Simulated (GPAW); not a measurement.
## CdSe (Cadmoselite): convergence and level of theory in optics

Settings are changed, step by step, from a base run on CdSe (Cadmoselite). The cell comes from an older database entry, whose edges can differ from later determinations, mostly by under a per cent.

Method: DFT, LDA, plane-wave PAW (GPAW data sets), scalar-relativistic, RPA, optical limit, in GPAW 26.7.0.

The database entry behind the starting cell differs from later determinations by our own check (inner coordinate of an old entry), so it need not match the best structure at ambient conditions.

### Step 1. The starting structure

The structure is hexagonal, space group P6_3mc (No. 186). The conventional cell has a = 4.300 Å, b = 4.300 Å, c = 7.020 Å, α = 90.00°, β = 90.00°, γ = 120.00°. Cd has 4 Se at 2.61 to 2.70 Å nearest. Se has 4 Cd at 2.61 to 2.70 Å nearest. Farther neighbours and most contacts between anions are not listed.

### Step 2. Ground state

First the ground state: is it a metal or has it a gap?

This step: DFT, LDA, plane-wave PAW (GPAW data sets), scalar-relativistic, ground state (GPAW 26.7.0).

Contents of gs.py:

```python
from ase import Atoms
from ase.dft.bandgap import bandgap
from gpaw import GPAW, PW, FermiDirac

atoms = Atoms(['Cd', 'Cd', 'Se', 'Se'],
              cell=[[4.300000000016, 0.000000000000, 0.000000000000],
                    [-2.150000000008, 3.723909236286, 0.000000000000],
                    [0.000000000000, 0.000000000000, 7.020000000000]],
              scaled_positions=[[0.666666666667, 0.333333333333, 0.500000000000],
                                [0.333333333333, 0.666666666667, 0.000000000000],
                                [0.666666666667, 0.333333333333, 0.885000000000],
                                [0.333333333333, 0.666666666667, 0.385000000000]],
              pbc=[True, True, True])
atoms.calc = GPAW(mode=PW(500), xc='LDA', kpts={'size': (6, 6, 3), 'gamma': True},
                  occupations=FermiDirac(0.05), maxiter=150, txt='gs.txt')
print('energy (eV)', atoms.get_potential_energy())
print('Fermi level (eV)', atoms.calc.get_fermi_level())
print('valence electrons', atoms.calc.get_number_of_electrons())
print('gap (eV)', bandgap(atoms.calc, output=None)[0])
print('direct gap (eV)', bandgap(atoms.calc, direct=True, output=None)[0])
atoms.calc.write('gs.gpw')
```

On the command line:

```console
$ OMP_NUM_THREADS=1 python gs.py
```

Numbers of over 12 decimals in the logs are rounded to 6 here.

The program printed:

```text
__  _  _
 | _ |_)|_||  |
 |__||  | ||/\| - 26.7.0

Versions:
  Python: 3.12.14
  ASE:    3.29.0
  Numpy:  2.5.5
  Scipy:  1.18.1
  Libxc:  7.0.0

Input parameters:
  mode=PW(ecut=500.0),
  kpts=MonkhorstPack(size=(6, 6, 3), gamma=True),
  maxiter=150,
  occupations=Occupations(name='fermi-dirac', width=0.05, fixmagmom=False),
  xc=XC(name='LDA')

Diagonalizing LCAO Hamiltonian
Converting LCAO to pw mode

            Se
[...]
|         10 |        -4.145 |     2.000 |
|         11 |        -3.870 |     2.000 |
[...]
|         24 |        10.177 |     0.000 |
|         25 |        10.779 |     0.000 |

Gap: 0.423 eV
Transition (v -> c):
  (s=0, k=0, n=17, [0.00, 0.00, 0.00]) -> (s=0, k=0, n=18, [0.00, 0.00, 0.00])
No difference between direct/indirect transitions

--- standard output ---
energy (eV) -13.873256
Fermi level (eV) 3.556990
valence electrons 36.0
gap (eV) 0.422823
direct gap (eV) 0.422823
[key lines of the parts left out:]
Converged in 9 steps
Free energy:     -13.873380
dipole moment: (0.000006, 0.000010, -18.484888)  # |e|*Ang
```

Wall time 18 s (1 thread of Arm Neoverse V2, shared host); peak memory 0.18 GiB.

Numbers from this step:

```
energy                 : -13.87 eV
Fermi energy           : 3.557 eV
gap on the k-mesh      : 0.4228 eV
direct gap on the mesh : 0.4228 eV
electrons              : 36
```

There is a gap, 0.42 eV on this mesh (points off the mesh can give less), so no carriers' term is needed.

### Step 3. Bands for the response

At the fixed density, many empty bands are solved on the mesh of the response, since the spectrum sums over them.

This step: DFT, LDA, plane-wave PAW (GPAW data sets), scalar-relativistic, bands at fixed density (GPAW 26.7.0).

Contents of nscf.py:

```python
from ase.dft.bandgap import bandgap
from gpaw import GPAW, FermiDirac

calc = GPAW('gs.gpw').fixed_density(kpts={'size': (12, 12, 6), 'gamma': True}, nbands=77, convergence={'bands': 71},
                                    occupations=FermiDirac(0.001), txt='nscf.txt')
print('gap (eV)', bandgap(calc, output=None)[0])
print('direct gap (eV)', bandgap(calc, direct=True, output=None)[0])
print('top band over the Fermi level (eV)', min(calc.get_eigenvalues(kpt=k)[70] for k in range(len(calc.get_ibz_k_points()))) - calc.get_fermi_level())
calc.write('full.gpw', mode='all')
```

On the command line:

```console
$ OMP_NUM_THREADS=1 python nscf.py
```

The program printed:

```text
Diagonalizing LCAO Hamiltonian
Converting LCAO to pw mode
convergence criteria:
- Maximum integral of absolute [eigenst]ate change: 4e-08 eV^2 / valence electron
maximum number of iterations: 150

SCF iterations
|iter     |      energy | eigst |  dens |
|iter:   1||             | +3.63 |       |
|iter:   2||             | +2.39 |       |
|iter:   3||             | +1.44 |       |
[...]
|iter:  20||             | -6.75 |       |
|iter:  21||             | -7.15 |       |
|iter:  22||             | -7.48c|       |
SCF steps: 22
  __  _  _
 | _ |_)|_||  |
 |__||  | ||/\| - 26.7.0

Versions:
  Python: 3.12.14
  ASE:    3.29.0
  Numpy:  2.5.5
  Scipy:  1.18.1
  Libxc:  7.0.0

Input parameters:
  mode=PW(ecut=500.0),
  convergence={'bands': 71},
  gpts=array([24, 24, 40]),
  kpts=MonkhorstPack(size=(12, 12, 6), gamma=True),
  maxiter=150,
  nbands=77,
  occupations=Occupations(name='fermi-dirac', width=0.001, fixmagmom=False),
  parallel={},
  xc=XC(name='LDA')

--- standard output ---
gap (eV) 0.422823
direct gap (eV) 0.422823
top band over the Fermi level (eV) 30.209731
```

Run time: 12 min. Hardware: 1 thread; peak memory 0.59 GiB.

### Step 4. Dielectric function, RPA

Transitions between filled and empty bands, summed over the zone, give the optical response, so mesh, band count and broadening shape it.

The induced potential is part of this response.

This step: DFT, LDA, plane-wave PAW (GPAW data sets), scalar-relativistic, RPA, optical limit (GPAW 26.7.0).

Contents of df.py:

```python
from gpaw.response.df import DielectricFunction

df = DielectricFunction('full.gpw', frequencies={'type': 'nonlinear', 'domega0': 0.03, 'omega2': 8},
                        ecut=80,
                        eta=0.1,
                        nbands=71,
                        txt='df.txt')
for direction in ['x', 'z']:
    df.get_dielectric_function(xc='RPA', direction=direction, filename=f'df_{direction}.csv')
```

On the command line:

```console
$ OMP_NUM_THREADS=1 python df.py
```

The program printed:

```text
Using integrator: PointIntegrator
NonLinearFrequencyDescriptor(from 0.000 to 45.857 eV, 454 points)
Nonperiodic BCs:  [False False False]
Using integrator: PointIntegrator
NonLinearFrequencyDescriptor(from 0.000 to 45.857 eV, 454 points)
Nonperiodic BCs:  [False False False]

Calculating chi0 body with:
    Ground state adapter containing:
    Number of spins: 1
    Number of kpoints: 864
    Number of irreducible kpoints: 100
    Number of completely occupied states: 18
    Number of partially occupied states: 18

    Linear response parametrization:
    q_c: [0.0, 0.0, 0.0]
[...]
Calculating chi0 optical extensions with:
    Ground state adapter containing:
    Number of spins: 1
    Number of kpoints: 864
    Number of irreducible kpoints: 100
    Number of completely occupied states: 18
    Number of partially occupied states: 18

    Linear response parametrization:
    Number of frequency points: 454
    Planewave cutoff: 80.0
    Number of bands: 71
    Number of planewaves: 185
    Broadening (eta): 0.1
Integrating chi0 head and wings.

Symmetries of q_c:
    Direct symmetries (Uq -> q): 6
    Indirect symmetries (TUq -> q): 6
In total 12 allowed symmetries.

100 groups of equivalent kpoints. 88.425926% reduction.

Integral kind: spectral function wings
```

It took 85 s on 1 thread; peak memory 0.99 GiB.

Read-outs, printed or worked out from the files:

```
electronic dielectric constant ε∞, mean over x, y and z (by symmetry where fewer were run) : 10.64
centre of weight of the strongest loss peak in the window                                  : 15.16 eV
```

The Im ε has structure finer than the step of the table below, so its rows give means over 1 eV, whole bins alone (the curve runs from 0 to 25.0 eV). Peaks (eV: height): E ∥ x 0.4: 7.18, 1.1: 3.35, 1.6: 3.07, 3.1: 5.77, 4.2: 7.57, 4.7: 8.03, 6.1: 6.52; E ∥ z 0.4: 7.21, 1.1: 4.66, 3.8: 9.31, 4.2: 9.98, 4.7: 9.82, 6.1: 7.46, 7.6: 5.30.

Sum at mesh points, not converged in k; values under the direct gap are tails of Lorentzian lines. The Im ε by photon energy; means over each step:

```tsv
photon energy (eV)	E ∥ x	E ∥ z
1	1.77	2.13
2	2.50	2.41
3	4.25	3.62
4	6.65	8.22
5	6.21	5.18
6	5.56	5.63
7	4.99	4.70
8	3.72	3.67
9	2.33	2.19
10	1.49	1.52
11	1.32	1.15
12	0.884	0.865
13	0.716	0.764
14	0.716	0.815
15	0.583	0.645
16	0.475	0.489
17	0.472	0.427
18	0.457	0.390
19	0.407	0.374
20	0.391	0.412
21	0.401	0.424
22	0.338	0.374
23	0.323	0.318
24	0.310	0.322
```

### Step 5. Fewer bands

Transitions reach only as high as the empty bands summed, and the bands left out also lower the static response.

df.py, as its differences from that of step 4:

```diff
@@ -5,5 +5,5 @@
                         eta=0.1,
-                        nbands=71,
+                        nbands=35,
                         txt='df.txt')
-for direction in ['x', 'z']:
+for direction in ['x']:
     df.get_dielectric_function(xc='RPA', direction=direction, filename=f'df_{direction}.csv')
```

On the command line:

```console
$ OMP_NUM_THREADS=1 python df.py
```

The program printed:

```text
Using integrator: PointIntegrator
NonLinearFrequencyDescriptor(from 0.000 to 28.364 eV, 384 points)
Nonperiodic BCs:  [False False False]
Using integrator: PointIntegrator
NonLinearFrequencyDescriptor(from 0.000 to 28.364 eV, 384 points)
Nonperiodic BCs:  [False False False]

Calculating chi0 body with:
    Ground state adapter containing:
    Number of spins: 1
    Number of kpoints: 864
    Number of irreducible kpoints: 100
    Number of completely occupied states: 18
    Number of partially occupied states: 18

    Linear response parametrization:
    q_c: [0.0, 0.0, 0.0]
[...]
Calculating chi0 optical extensions with:
    Ground state adapter containing:
    Number of spins: 1
    Number of kpoints: 864
    Number of irreducible kpoints: 100
    Number of completely occupied states: 18
    Number of partially occupied states: 18

    Linear response parametrization:
    Number of frequency points: 384
    Planewave cutoff: 80.0
    Number of bands: 35
    Number of planewaves: 185
    Broadening (eta): 0.1
Integrating chi0 head and wings.

Symmetries of q_c:
    Direct symmetries (Uq -> q): 6
    Indirect symmetries (TUq -> q): 6
In total 12 allowed symmetries.

100 groups of equivalent kpoints. 88.425926% reduction.

Integral kind: spectral function wings
```

Run time: 37 s. Hardware: 1 thread; peak memory 0.87 GiB.

This step gave:

```
electronic dielectric constant ε∞ along x : 10.53
```

The runs together. The Im ε by photon energy; read off at these points:

```tsv
photon energy (eV)	base run	fewer bands
0.0	0	0
0.4	6.82	6.82
1.0	1.36	1.36
2.0	2.12	2.10
3.0	5.61	5.56
3.7	7.02	6.93
4.0	6.99	6.90
4.2	7.57	7.48
4.7	7.86	7.74
5.0	6.01	5.90
6.0	5.93	5.63
6.1	6.51	6.21
7.0	5.13	4.95
8.0	3.33	3.46
9.0	2.43	2.60
10.0	1.45	1.57
11.0	1.28	-
12.0	0.898	-
13.0	0.753	-
14.0	0.768	-
15.0	0.569	-
16.0	0.463	-
17.0	0.497	-
18.0	0.460	-
19.0	0.427	-
20.0	0.379	-
21.0	0.399	-
22.0	0.338	-
23.0	0.329	-
24.0	0.307	-
```

ε∞ along x goes from 10.6 to 10.5, at about the same cost with the bands' step included (this step alone took 37 s, against 85 s). The two runs hold different numbers of directions, so their times don't compare closely.

### Step 6. Local-field cutoff, 20 eV

The size of the dielectric matrix is changed.

Contents of df.py:

```python
from gpaw.response.df import DielectricFunction

df = DielectricFunction('full.gpw', frequencies={'type': 'nonlinear', 'domega0': 0.03, 'omega2': 8},
                        ecut=20,
                        eta=0.1,
                        nbands=71,
                        txt='df.txt')
for direction in ['z']:
    df.get_dielectric_function(xc='RPA', direction=direction, filename=f'df_{direction}.csv')
```

On the command line:

```console
$ OMP_NUM_THREADS=1 python df.py
```

The program printed:

```text
Using integrator: PointIntegrator
NonLinearFrequencyDescriptor(from 0.000 to 45.857 eV, 454 points)
Nonperiodic BCs:  [False False False]
Using integrator: PointIntegrator
NonLinearFrequencyDescriptor(from 0.000 to 45.857 eV, 454 points)
Nonperiodic BCs:  [False False False]

Calculating chi0 body with:
    Ground state adapter containing:
    Number of spins: 1
    Number of kpoints: 864
    Number of irreducible kpoints: 100
    Number of completely occupied states: 18
    Number of partially occupied states: 18

    Linear response parametrization:
    q_c: [0.0, 0.0, 0.0]
[...]
Calculating chi0 optical extensions with:
    Ground state adapter containing:
    Number of spins: 1
    Number of kpoints: 864
    Number of irreducible kpoints: 100
    Number of completely occupied states: 18
    Number of partially occupied states: 18

    Linear response parametrization:
    Number of frequency points: 454
    Planewave cutoff: 20.0
    Number of bands: 71
    Number of planewaves: 23
    Broadening (eta): 0.1
Integrating chi0 head and wings.

Symmetries of q_c:
    Direct symmetries (Uq -> q): 6
    Indirect symmetries (TUq -> q): 6
In total 12 allowed symmetries.

100 groups of equivalent kpoints. 88.425926% reduction.

Integral kind: spectral function wings
```

Run time: 71 s. Hardware: 1 thread; peak memory 0.3 GiB.

This step gave:

| Quantity | Value |
| --- | --- |
| main peak of Im epsilon, E along z | 4.130 eV |
| centre of weight of the main loss peak, E along z | 14.85 eV |
| electronic dielectric constant ε∞ along z | 10.85 |

The local-field cutoff is low, so local fields may not be converged.

The Im ε has structure finer than the step of the table below, so its rows give means over 1 eV, whole bins alone (the curve runs from 0 to 25.0 eV). Peaks (eV: height): base run 0.4: 7.21, 1.1: 4.66, 3.8: 9.31, 4.2: 9.98, 4.7: 9.82, 6.1: 7.46, 7.6: 5.30; local-field cutoff, 20 eV 0.4: 7.28, 1.1: 4.78, 2.9: 4.74, 3.7: 9.79, 4.1: 9.98, 4.7: 9.11, 6.1: 7.52.

The runs together. The Im ε by photon energy; means over each step:

```tsv
photon energy (eV)	base run	local-field cutoff, 20 eV
1	2.13	2.18
2	2.41	2.56
3	3.62	4.01
4	8.22	8.43
5	5.18	4.80
6	5.63	5.64
7	4.70	4.65
8	3.67	3.60
9	2.19	2.23
10	1.52	1.55
11	1.15	1.17
12	0.865	0.867
13	0.764	0.772
14	0.815	0.830
15	0.645	0.656
16	0.489	0.505
17	0.427	0.438
18	0.390	0.410
19	0.374	0.403
20	0.412	0.471
21	0.424	0.454
22	0.374	0.400
23	0.318	0.345
24	0.322	0.347
```

ε∞ along z goes from 10.7 to 10.8, at about the same cost with the bands' step included (this step alone took 71 s, against 85 s). The two runs hold different numbers of directions, so their times don't compare closely.

### Step 7. Long-range kernel, α = 0.1 with scissors of 1 eV

A model kernel that shifts strength to the edge, as excitons do.

This step: DFT, LDA, plane-wave PAW (GPAW data sets), scalar-relativistic, linear-response TDDFT with the long-range kernel, α = 0.1, optical limit (GPAW 26.7.0).

Contents of df.py:

```python
from gpaw.response.df import DielectricFunction

df = DielectricFunction('full.gpw', frequencies={'type': 'nonlinear', 'domega0': 0.03, 'omega2': 8},
                        ecut=80,
                        eta=0.1,
                        nbands=71,
                        eshift=1,
                        txt='df.txt')
for direction in ['x']:
    df.get_dielectric_function(xc='LR0.1', direction=direction, filename=f'df_{direction}.csv')
```

On the command line:

```console
$ OMP_NUM_THREADS=1 python df.py
```

The program printed:

```text
Using integrator: PointIntegrator
NonLinearFrequencyDescriptor(from 0.000 to 45.857 eV, 454 points)
Nonperiodic BCs:  [False False False]
Using integrator: PointIntegrator
NonLinearFrequencyDescriptor(from 0.000 to 45.857 eV, 454 points)
Nonperiodic BCs:  [False False False]

Calculating chi0 body with:
    Ground state adapter containing:
    Number of spins: 1
    Number of kpoints: 864
    Number of irreducible kpoints: 100
    Number of completely occupied states: 18
    Number of partially occupied states: 18

    Linear response parametrization:
    q_c: [0.0, 0.0, 0.0]
[...]
Calculating chi0 optical extensions with:
    Ground state adapter containing:
    Number of spins: 1
    Number of kpoints: 864
    Number of irreducible kpoints: 100
    Number of completely occupied states: 18
    Number of partially occupied states: 18

    Linear response parametrization:
    Number of frequency points: 454
    Planewave cutoff: 80.0
    Number of bands: 71
    Number of planewaves: 185
    Broadening (eta): 0.1
Integrating chi0 head and wings.

Symmetries of q_c:
    Direct symmetries (Uq -> q): 6
    Indirect symmetries (TUq -> q): 6
In total 12 allowed symmetries.

100 groups of equivalent kpoints. 88.425926% reduction.

Integral kind: spectral function wings
```

Wall time 82 s (1 thread); peak memory 0.99 GiB.

This step gave:

| Item | Value |
| --- | --- |
| electronic dielectric constant ε∞ along x | 7.297 |
| main peak of Im epsilon, first axis | 5.659 eV |
| centre of weight of the strongest loss peak in the window | 16.54 eV |

The Im ε has structure finer than the step of the table below, so its rows give means over 1 eV, whole bins alone (the curve runs from 0 to 25.0 eV). Peaks (eV: height): base run 0.4: 7.18, 1.1: 3.35, 1.6: 3.07, 3.1: 5.77, 4.2: 7.57, 4.7: 8.03, 6.1: 6.52; long-range kernel, α = 0.1 with scissors of 1 eV 1.4: 8.04, 2.2: 3.71, 2.6: 3.38, 4.0: 6.30, 5.2: 7.94, 5.7: 8.37, 7.1: 6.69.

The runs together. The Im ε by photon energy; means over each step:

```tsv
photon energy (eV)	base run	long-range kernel, α = 0.1 with scissors of 1 eV
1	1.77	1.81
2	2.50	1.99
3	4.25	2.78
4	6.65	4.72
5	6.21	7.11
6	5.56	6.35
7	4.99	5.63
8	3.72	4.94
9	2.33	3.62
10	1.49	2.28
11	1.32	1.47
12	0.884	1.31
13	0.716	0.879
14	0.716	0.714
15	0.583	0.715
16	0.475	0.583
17	0.472	0.478
18	0.457	0.475
19	0.407	0.461
20	0.391	0.411
21	0.401	0.395
22	0.338	0.405
23	0.323	0.342
24	0.310	0.326
```

ε∞ along x goes from 10.6 to 7.30 and the centre of weight of the strongest loss peak goes from 15.2 to 16.5 eV, at about the same cost with the bands' step included (this step alone took 82 s, against 85 s). Kernel and scissors change together here, so their effects are mixed. The two runs hold different numbers of directions, so their times don't compare closely.

(Part 1 of 2 ends here.)

[Machine, clock and banner lines and Python warnings are left out of the logs.]

[Logs are printed without paths, hosts, clocks, repeated set-up lines and the standing remarks that a program may print on its own settings, such as how far it seeks lower states.]

[Hosts, paths, dates, database ids (printed as entryN), source tags and the programs' standing remarks are cut or masked in the printed files.]
